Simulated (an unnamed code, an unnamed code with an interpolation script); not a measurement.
Planning a run of the unnamed code on KSnSb (P6_3mc). The input:

```yaml
crystal:
  lattice:
    - [4.35, 0.0, 0.0]
    - [-2.175, 3.7672105065, 0.0]
    - [0.0, 0.0, 13.141]
  atoms:
    - { symbol: K, position: [0.3333333333, 0.6666666667, 0.7018] }
    - { symbol: K, position: [0.6666666667, 0.3333333333, 0.2018] }
    - { symbol: Sn, position: [0.0, 0.0, 0.0] }
    - { symbol: Sn, position: [0.0, 0.0, 0.5] }
    - { symbol: Sb, position: [0.3333333333, 0.6666666667, 0.3923] }
    - { symbol: Sb, position: [0.6666666667, 0.3333333333, 0.8923] }
kpoints:
  mp_grid: { grid: [6, 6, 2] }
hamiltonian:
  xc: lda
  pseudopotentials: { kind: paw, paw: { folder: soft_1 }, xc_functional: pbe }
scf:
  occupations: { method: fixed }
gw:
  n_empty_bands: 336
  ecut_chi: 78
  qp_bands: [v6, c4]
  screening: { model: contour_deformation }
```

```sh
dft run input.yaml --threads 2 --pin off --max-ram 92160MiB --backend cuda --events-out ev --progress --plain --runs-dir out --devices 1 --max-vram 13GiB
```

Question: Estimate wall time and host memory on 1 × NVIDIA H100 80GB HBM3 (shared by 6 runs) with 2 threads of AMD EPYC 7R13 (Zen 3), shared host.

It took 45 s; on shared hardware allow 23 s to 91 s. Peak host memory was 1.7 GiB. The sizes that set the cost: 4225 plane waves a state, 14 irreducible k points, 374 bands summed, 349 plane waves in the screening and 9 SCF cycles.

The screening grows as filled bands × empty bands × pairs of k points, times the square of the screening basis for the matrix.

[Paths, hosts, dates, memory and timing lines, banners, echoed tables and standing remarks are left out of the program output.]

[Logs are printed without paths, hosts, clocks, repeated set-up lines and the standing remarks that a program may print on its own settings, such as how far it seeks lower states.]

[Runs of the session that timed out or met a known fault of the program may be left out.]

[Hosts, paths, dates, database ids (printed as entryN), source tags and the programs' standing remarks are cut or masked in the printed files.]
